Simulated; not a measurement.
Records of electronic-structure calculations.

```
How CrO2 absorbs and reflects light
1.0
     4.42100    0.00000    0.00000
     0.00000    4.42100    0.00000
     0.00000    0.00000    2.91700
Cr O
2 4
Direct
  0.50000 0.50000 0.50000
  0.00000 0.00000 0.00000
  0.80100 0.19900 0.50000
  0.69900 0.69900 0.00000
  0.19900 0.80100 0.50000
  0.30100 0.30100 0.00000
# method: DFT, PBE, plane-wave PAW, default files, scalar-relativistic, independent-particle optical response without local fields
# program: unnamed code
# settings: response mesh 6×6×8, line width 0.1 eV, cutoff 420 eV, Fermi-Dirac occupations, smearing width 0.05 eV, collinear spin, starting moments 3 3 0 0 0 0 μB
# cost: 1 run, 5.2 min in all on 4 threads of AMD EPYC (Zen 3), shared host (the runs of this entry)
# notes: The run is spin-polarised, with a total moment of 4.00 μB a cell (absolute 4.61). The program’s warnings: optics on partly filled bands. The Fermi-Dirac width of 0.05 eV acts as an electron temperature of 580 K in the carriers’ term. In the base run ε includes the program’s bounded estimate of what the bands above those summed add. The magnetic state comes from one start and need not be the lowest.
# Drude plasma energy, first axis: 2.23 eV
# centre of weight of the strongest loss peak in the window, first axis: 9.90 eV
```

[Logs are printed without paths, hosts, clocks, repeated set-up lines and the standing remarks that a program may print on its own settings, such as how far it seeks lower states.]

[Hosts, paths, dates, database ids (printed as entryN), source tags and the programs' standing remarks are cut or masked in the printed files.]
